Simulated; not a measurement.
## Formation energy and levels of the hydrogen on a lattice site H_O in Li2O (Fm-3m)

Charge states of H_O in Li2O (Fm-3m), set against the band edges. Model: a cell of 81 host atoms with 1 O taken out and 1 H put in.

Main program and level: unnamed code; place-levels on PBEsol runs: charge-transition levels and formation energies with image-charge correction and potential alignment at the atomic sites; PAW set soft_1.

### 1. Set-up

The cell holds 81 atoms: 54 Li, 26 O and 1 H. Its edges and angles: a = 9.712 Å, b = 9.712 Å, c = 9.712 Å, α = 60.0°, β = 60.0°, γ = 60.0°. It derives from Li2O (space group Fm-3m). Nearest the centre at fractional (0.667, 0.333, 0.667): H72 at 0.00 Å, Li62 at 1.98 Å, Li44 at 1.98 Å, Li58 at 1.98 Å, Li40 at 1.98 Å, Li31 at 1.98 Å, Li68 at 1.98 Å, Li34 at 1.98 Å.

The host's dielectric constants go in as inputs: 2.94 for the electrons alone, 7.44 with the ions, from a response run on this crystal (DFPT, PBEsol) at that run's own cell.

The cell's shortest repeat is 9.7 Å.

### 2. Charge states

Levels follow from differences of total energies between charge states, each relaxed by itself.

Random displacements of about 0.05 Å break the site symmetry at the start, so that the relaxation can reach a distorted minimum if there is one. Forces are taken at one point at (¼, ¼, ¼). The cell holds 1 electron more than the neutral one, with a uniform background that keeps it neutral on the whole.

The sampling was tested on the host first: at the k-points planned (1x1x1 shifted 0.25 0.25 0.25) its energy lies 0.004 eV an atom from the dense-mesh value, under the bound of 0.02 eV set for this test; that bounds the host's error, not the defect's.

One of the inputs; charge, spin and start change from state to state.

The input, qm1.relax/input.yaml:

```yaml
crystal:
  lattice:
    - [0.0, 6.86718926, 6.86718926]
    - [6.86718926, 0.0, 6.86718926]
    - [6.86718926, 6.86718926, 0.0]
  atoms:
    - { symbol: Li, position: [0.25, 0.25, 0.25] }
    - { symbol: Li, position: [0.08333333, 0.08333333, 0.08333333] }
[... 6 atom lines left out ...]
    - { symbol: O, position: [0.0, 0.0, 0.66666667] }
[... 5 atom lines left out ...]
    - { symbol: O, position: [0.0, 0.33333333, 0.33333333] }
[... 2 atom lines left out ...]
    - { symbol: O, position: [0.0, 0.33333333, 0.66666667] }
[... 12 atom lines left out ...]
    - { symbol: Li, position: [0.58333333, 0.25, 0.58333333] }
[... 2 atom lines left out ...]
    - { symbol: Li, position: [0.58333333, 0.25, 0.91666667] }
[... 4 atom lines left out ...]
    - { symbol: O, position: [0.33333333, 0.33333333, 0.0] }
    - { symbol: Li, position: [0.58333333, 0.58333333, 0.58333333] }
[... 3 atom lines left out ...]
    - { symbol: Li, position: [0.41666667, 0.41666667, 0.75] }
    - { symbol: O, position: [0.33333333, 0.33333333, 0.66666667] }
[... 8 atom lines left out ...]
    - { symbol: O, position: [0.33333333, 0.66666667, 0.66666667] }
[... 2 atom lines left out ...]
    - { symbol: O, position: [0.66666667, 0.0, 0.0] }
    - { symbol: Li, position: [0.91666667, 0.25, 0.58333333] }
[... 3 atom lines left out ...]
    - { symbol: Li, position: [0.75, 0.08333333, 0.75] }
    - { symbol: O, position: [0.66666667, 0.0, 0.66666667] }
[... 2 atom lines left out ...]
    - { symbol: O, position: [0.66666667, 0.33333333, 0.0] }
[... 1 atom line left out ...]
    - { symbol: Li, position: [0.75, 0.41666667, 0.41666667] }
[... 2 atom lines left out ...]
    - { symbol: Li, position: [0.75, 0.41666667, 0.75] }
    - { symbol: H, position: [0.66666667, 0.33333333, 0.66666667] }
[... 5 atom lines left out ...]
    - { symbol: O, position: [0.66666667, 0.66666667, 0.33333333] }
[... 2 atom lines left out ...]
    - { symbol: O, position: [0.66666667, 0.66666667, 0.66666667] }
  host:
    repeats: [3, 3, 3]
    atoms:
      - { symbol: Li, position: [0.75, 0.75, 0.75] }
      - { symbol: Li, position: [0.25, 0.25, 0.25] }
      - { symbol: O, position: [0.0, 0.0, 0.0] }
total_charge: -1
basis:
  ecutwfc: 420
  xc_grid: 2
hamiltonian:
  xc: pbesol
  pseudopotentials: { kind: paw, paw: { folder: soft_1 }, xc_functional: pbe }
kpoints:
  mp_grid: { grid: [1, 1, 1], shift: [0.25, 0.25, 0.25] }
scf:
  occupations: { method: fixed }
  max_iter: 80
output:
  forces: true
  charged_corrections:
    epsilon: 2.94
    static_epsilon: 7.44
    defect_position: [0.666667, 0.333333, 0.666667]
relax:
  f_tol: 0.02
  max_steps: 80
  random_displacement: { amplitude: 0.05, seed: 1299 }
checkpoint:
  write: "../qm1.relax.run"
  compress: false
  write_wavefunctions: true
  write_every: 100000
```

On the command line:

```
dft run input.yaml --threads 4 --pin off --max-ram 7536MiB --backend cpu --events-out ev --progress --plain --runs-dir out
```

The relaxed structure is kept and the sampling changed to a 2×2×2 shifted mesh.

The run of this state that the levels use, under PBEsol:

The input, qm1.point/input.yaml:

```yaml
crystal:
  checkpoint: "../qm1.relax.run"
  host: checkpoint
total_charge: -1
basis:
  ecutwfc: 420
  xc_grid: 2
hamiltonian:
  xc: pbesol
  pseudopotentials: { kind: paw, paw: { folder: soft_1 }, xc_functional: pbe }
kpoints:
  mp_grid: { grid: [2, 2, 2], shift: [0.5, 0.5, 0.5] }
scf:
  occupations: { method: fermi_dirac, width: 0.01 }
  max_iter: 80
output:
  forces: true
  eigenvalues: true
  charged_corrections:
    epsilon: 2.94
    static_epsilon: 7.44
    defect_position: [0.666667, 0.333333, 0.666667]
  eigenstates: { localisation: true }
  populations: true
  band_densities: [{ bands: [v1, v1] }, { bands: [c1, c1] }]
  write_density: true
  write_potential: true
  volumetric_format: npy
checkpoint:
  read: "../qm1.relax.run"
  write: "../qm1.point.run"
  compress: false
  write_wavefunctions: false
  write_every: 100000
```

Relaxations under PBEsol at one point at (¼, ¼, ¼); times on 4 threads of Arm Neoverse V1, shared host:

```
charge  moment (μB)  occupations    outcome  steps  largest displacement against the far atoms (Å)     time
    −1            0        fixed  converged     25                                            2.17  2.5 min
     0            1        fixed  converged     13                                            0.52  3.3 min
    +1            0        fixed  converged      5                                            0.15     36 s
    +2            1        fixed  converged      6                                            0.14  2.2 min
```

Single points under PBEsol at a 2×2×2 shifted mesh; times on 4 threads of Arm Neoverse V1, shared host:

```
charge  moment (μB)  occupations    outcome     time
    −1            0  fermi-dirac  converged     67 s
     0            1  fermi-dirac  converged  2.4 min
    +1            0  fermi-dirac  converged     67 s
    +2            1  fermi-dirac  converged  2.8 min
```

Distances (Å) from H72 to the nearest atoms after relaxation with PBEsol:

```
charge  moment (μB)       1.       2.       3.       4.       5.       6.
    −1            0  Li 1.85  Li 1.85  Li 1.85  Li 1.86  Li 1.98  Li 1.98
     0            1  Li 1.75  Li 1.87  Li 1.88  Li 1.94  Li 2.19  Li 2.31
    +1            0  Li 2.13  Li 2.13  Li 2.13  Li 2.13  Li 2.13  Li 2.13
    +2            1  Li 2.12  Li 2.12  Li 2.12  Li 2.12  Li 2.12  Li 2.12
```

### 3. place-levels, PBEsol

A charged cell interacts with its images and the background, and its potential has another zero than the host's. place-levels removes the first by a point-charge model, screened by the static dielectric constant since the ions have relaxed around the charge, and the second by comparing potentials at atoms far from the defect.

The host is a run of the defect-free crystal in the same cutoffs, grids and k-points, so that basis and sampling errors cancel in part in the differences. The host is run in a cell of 3 atoms on a matching mesh. Its band edges are searched through the zone by a band path, so the gap is smaller than, or equal to, that on the mesh. Chemical potentials are energies per atom of O (O2 molecule) and H (H2 molecule), run with the same functional and cutoff.

The input, levels.point.yaml:

```yaml
host:
  run: host.point.run
states: [qm1.point.run, q0_M1.point.run, qp1.point.run, qp2_M1.point.run]
geometry_from:
  qm1.point.run: qm1.relax.run
  q0_M1.point.run: q0_M1.relax.run
  qp1.point.run: qp1.relax.run
  qp2_M1.point.run: qp2_M1.relax.run
  host.point.run: host.relax.run
chemical_potentials:
  O:
    energy: -558.291301
    dataset: <sha256 of the dataset>
  H:
    energy: -15.609228
    dataset: "<sha256 of the dataset>"
epsilon: 2.94
static_epsilon: 7.44
vertical:
  - { from: qm1.point.run, to: qm1.point_neutral.run }
  - { from: qp1.point.run, to: qp1.point_neutral.run }
  - { from: qp2_M1.point.run, to: qp2_M1.point_neutral.run }
```

On the command line:

```
dft place-levels levels.point.yaml -- --threads 4 --pin off --max-ram 7536MiB
```

Numbers of over 12 decimals in the logs are rounded to 6 here.

Output:

```text
[... repeated set-up lines and file paths are left out, and long positions are rounded to six places ...]
(+2/+1) 0.000 eV above the valence edge (-0.783 eV without the band-filling correction), 4.880 eV under the conduction edge
(+1/0) 4.678 eV above the valence edge, 0.202 eV under the conduction edge; not on the lower envelope
(0/-1) 3.636 eV above the valence edge, 1.244 eV under the conduction edge; not on the lower envelope
(+1/-1) 4.157 eV above the valence edge, 0.723 eV under the conduction edge: charges between them are lowest nowhere
formation energy of charge +2: +2.526 eV with the Fermi level at the valence edge
formation energy of charge +1: +2.526 eV with the Fermi level at the valence edge
formation energy of charge 0: +7.205 eV with the Fermi level at the valence edge
formation energy of charge -1: +10.841 eV with the Fermi level at the valence edge
vertical -1 to 0: no energy, since no alignment is typed
  the change from vertical[0].from (qm1.point.run) to vertical[0].to (qm1.point_neutral.run): by its potential at epsilon 2.94 it stands at 0.663 0.337 0.671, with an rms radius of about 1.7 Å (1.0 1.0 1.0 Å across the planes of the cell's vectors); [...]
vertical +1 to 0: no energy, since no alignment is typed
  the change from vertical[1].from (qp1.point.run) to vertical[1].to (qp1.point_neutral.run): by its potential at epsilon 2.94 it stands at 0.667 0.333 0.667, with an rms radius of about 4.0 Å (2.3 2.3 2.3 Å across the planes of the cell's vectors); [...]
vertical +2 to 0: no energy, since no alignment is typed
  the change from vertical[2].from (qp2_M1.point.run) to vertical[2].to (qp2_M1.point_neutral.run): by its potential at epsilon 2.94 it stands at 0.667 0.333 0.667, with an rms radius of about 5.2 Å (3.1 2.9 3.0 Å across the planes of the cell's vectors); [...]
  edges by pbesol, gap 4.880 eV; the host is sampled to repeats of 19.42 Å
  the defect's cells are sampled to repeats of 19.42 Å, like sampling
  charge +2: -25646.7999 eV with its correction of +0.832 eV, at epsilon 7.44, aligned at sites: -0.2299 eV, mean over 30 atomic sites at or beyond 4.86 Å from the defect at [0.6667, 0.3333, 0.6667], with +0.000000 for the charge's moments and without [...]
  states[3] (qp2_M1.point.run): levels filled in part (TS 0.006 eV): its energy is of no whole electron's
  charge +1: -25644.6359 eV with its correction of +0.223 eV, at epsilon 7.44, aligned at sites: -0.1002 eV, mean over 30 atomic sites at or beyond 4.86 Å from the defect at [0.6667, 0.3333, 0.6667], with -0.000000 for the charge's moments and without [...]
  charge 0: +0.000 eV for its dipole among its images, +0.000 omitted
  charge -1: -25630.4265 eV with its correction of +0.317 eV, at epsilon 7.44, aligned at sites: +0.0060 eV, mean over 30 atomic sites at or beyond 4.86 Å from the defect at [0.6667, 0.3333, 0.6667], with +0.000000 for the charge's moments and without [...]
  of states[3] (qp2_M1.point.run): it parts from the run at its places by a charge that spreads by about 3.1 Å along one vector (1.4 Å or more is wide), by its potential at epsilon 2.94, taken for that of held ions (one typed too small widens it), where the [...]
  of states[2] (qp1.point.run): it parts from the run at its places by a charge that spreads by about 2.3 Å along one vector (1.4 Å or more is wide), by its potential at epsilon 2.94, taken for that of held ions (one typed too small widens it), where the cell [...]
  of states[1] (q0_M1.point.run): its alignment with the host at atomic sites is doubtful: the mean over the far sites moves by +0.0862 eV from their farther parts to their nearer, more than 0.05 eV. [...]
  of states[0] (qm1.point.run): its alignment with the host at atomic sites is doubtful: the mean over the far sites moves by +0.1278 eV from their farther parts to their nearer, more than 0.05 eV. [...]
  of vertical[1].from (qp1.point.run): its displacements don't fall off away from the defect: farther atoms stand 0.014 Å off the host's places. [...]
  of vertical[1].to (qp1.point_neutral.run): its displacements don't fall off away from the defect: farther atoms stand 0.014 Å off the host's places. [...]
  vertical[2].from (qp2_M1.point.run): levels filled in part (TS 0.006 eV): its energy is of no whole electron's
  of vertical[2].from (qp2_M1.point.run): its displacements don't fall off away from the defect: farther atoms stand 0.012 Å off the host's places. [...]
  of vertical[2].to (qp2_M1.point_neutral.run): its displacements don't fall off away from the defect: farther atoms stand 0.012 Å off the host's places. [...]
```

Run time: 0.56 s. Hardware: 4 threads of Arm Neoverse V1, shared host.

Under PBEsol the gap is 4.88 eV, (+2/+1) 0.00 (with band filling), (+1/0) 4.68, (0/−1) 3.64 eV; the steps are inverted, so the lowest state changes at (+1/−1) 4.16 eV.

Levels between the charges placed, in eV above the valence top:

```
        gap (eV)  (+2/+1)  (+1/0)  (0/−1)
PBEsol      4.88     0.00    4.68    3.64
```

Corrections by state:

```
charge  moment (μB)  image terms and alignment (eV)  band filling (eV)  ε used  over the lowest of its charge, as the program ranks them, band filling apart (eV)
    +2          1.0                           0.832             -0.783    7.44                                                                              0.000
    +1          0.0                           0.223                  -    7.44                                                                              0.000
     0          1.0                           0.000                  -       -                                                                              0.000
    −1          0.0                           0.317                  -    7.44                                                                              0.000
```

The charged structures listed were also run neutral, and place-levels reads from each pair, by the potential or the spins, how wide the charge is by which they differ; that can be the carrier of either run.

```
charge  rms radius (Å)  spread where it is widest against the cell (Å)  wide from (Å)  reading
    +2             5.2                                            3.09           1.37     wide
    +1             4.0                                            2.28           1.37     wide
    −1             1.7                                            1.00           1.37   narrow
```

The neutral runs of these pairs need not share the spin of the lowest neutral state, and very wide values only mean spread over the cell.

From the program's caveats on the states, each cut to its opening words:

- charge +2 (1 μB): it parts from the run at its places by a charge that spreads by about 3.1 Å along one vector (1.4 Å or more is wide), by its potential at epsilon 2.94, taken [...]
- charge +2 (1 μB): a band-filling correction moves a carrier to the host's band edge, which changes its energy by -0.783 eV
- charge +2 (1 μB): its alignment with the host at atomic sites is doubtful: the mean over the far sites moves by +0.0517 eV from their farther parts to their nearer, more than [...]
- charge +2 (1 μB): its displacements don't fall off away from the defect: farther atoms stand 0.012 Å off the host's places
- charge +1: it parts from the run at its places by a charge that spreads by about 2.3 Å along one vector (1.4 Å or more is wide), by its potential at epsilon 2.94, taken [...]
- charge +1: its displacements don't fall off away from the defect: farther atoms stand 0.014 Å off the host's places
- charge 0 (1 μB): its alignment with the host at atomic sites is doubtful: the mean over the far sites moves by +0.0862 eV from their farther parts to their nearer, more than [...]
- charge 0 (1 μB): its displacements don't fall off away from the defect: farther atoms stand 0.022 Å off the host's places
- charge −1: its alignment with the host at atomic sites is doubtful: the mean over the far sites moves by +0.1278 eV from their farther parts to their nearer, more than [...]
- charge −1: the far atoms show a dipole or second moment of the defect's charge, for which the correction takes or leaves out 0.185 eV: further moments aren't read, and [...]

Chemical potentials of the elements' reference phases, run alike. Formation energies (elemental references), with the Fermi level at the valence top and at the conduction bottom (gap 4.88 eV):

```
charge  at valence top (eV)  at conduction bottom (eV)  correction included (eV)
    +2                 2.53                      12.29                      0.05
    +1                 2.53                       7.41                      0.22
     0                 7.20                       7.20                      0.00
    −1                10.84                       5.96                      0.32
```

(Fermi level (eV), lowest formation energy (eV)): (0.00, 2.53), (0.44, 2.97), (0.89, 3.41), (1.33, 3.86), (1.77, 4.30), (2.22, 4.74), (2.66, 5.19), (3.11, 5.63), (3.55, 6.08), (3.99, 6.52), (4.44, 6.40), (4.88, 5.96)

[end of part 1 of 2]

[Logs are printed without paths, hosts, clocks, repeated set-up lines and the standing remarks that a program may print on its own settings, such as how far it seeks lower states.]

[Hosts, paths, dates, database ids (printed as entryN), source tags and the programs' standing remarks are cut or masked in the printed files.]

[Where a table of states has a column of steps, it counts the stored structures, which are thinned; the runs took as many ionic steps or more.]

[A defect's name tells the site on which it was built; relaxed atoms can leave that site.]

[For some hosts the program warned that the k-mesh of the response run may be too coarse for force constants and the static dielectric constant; such warnings are not shown here.]
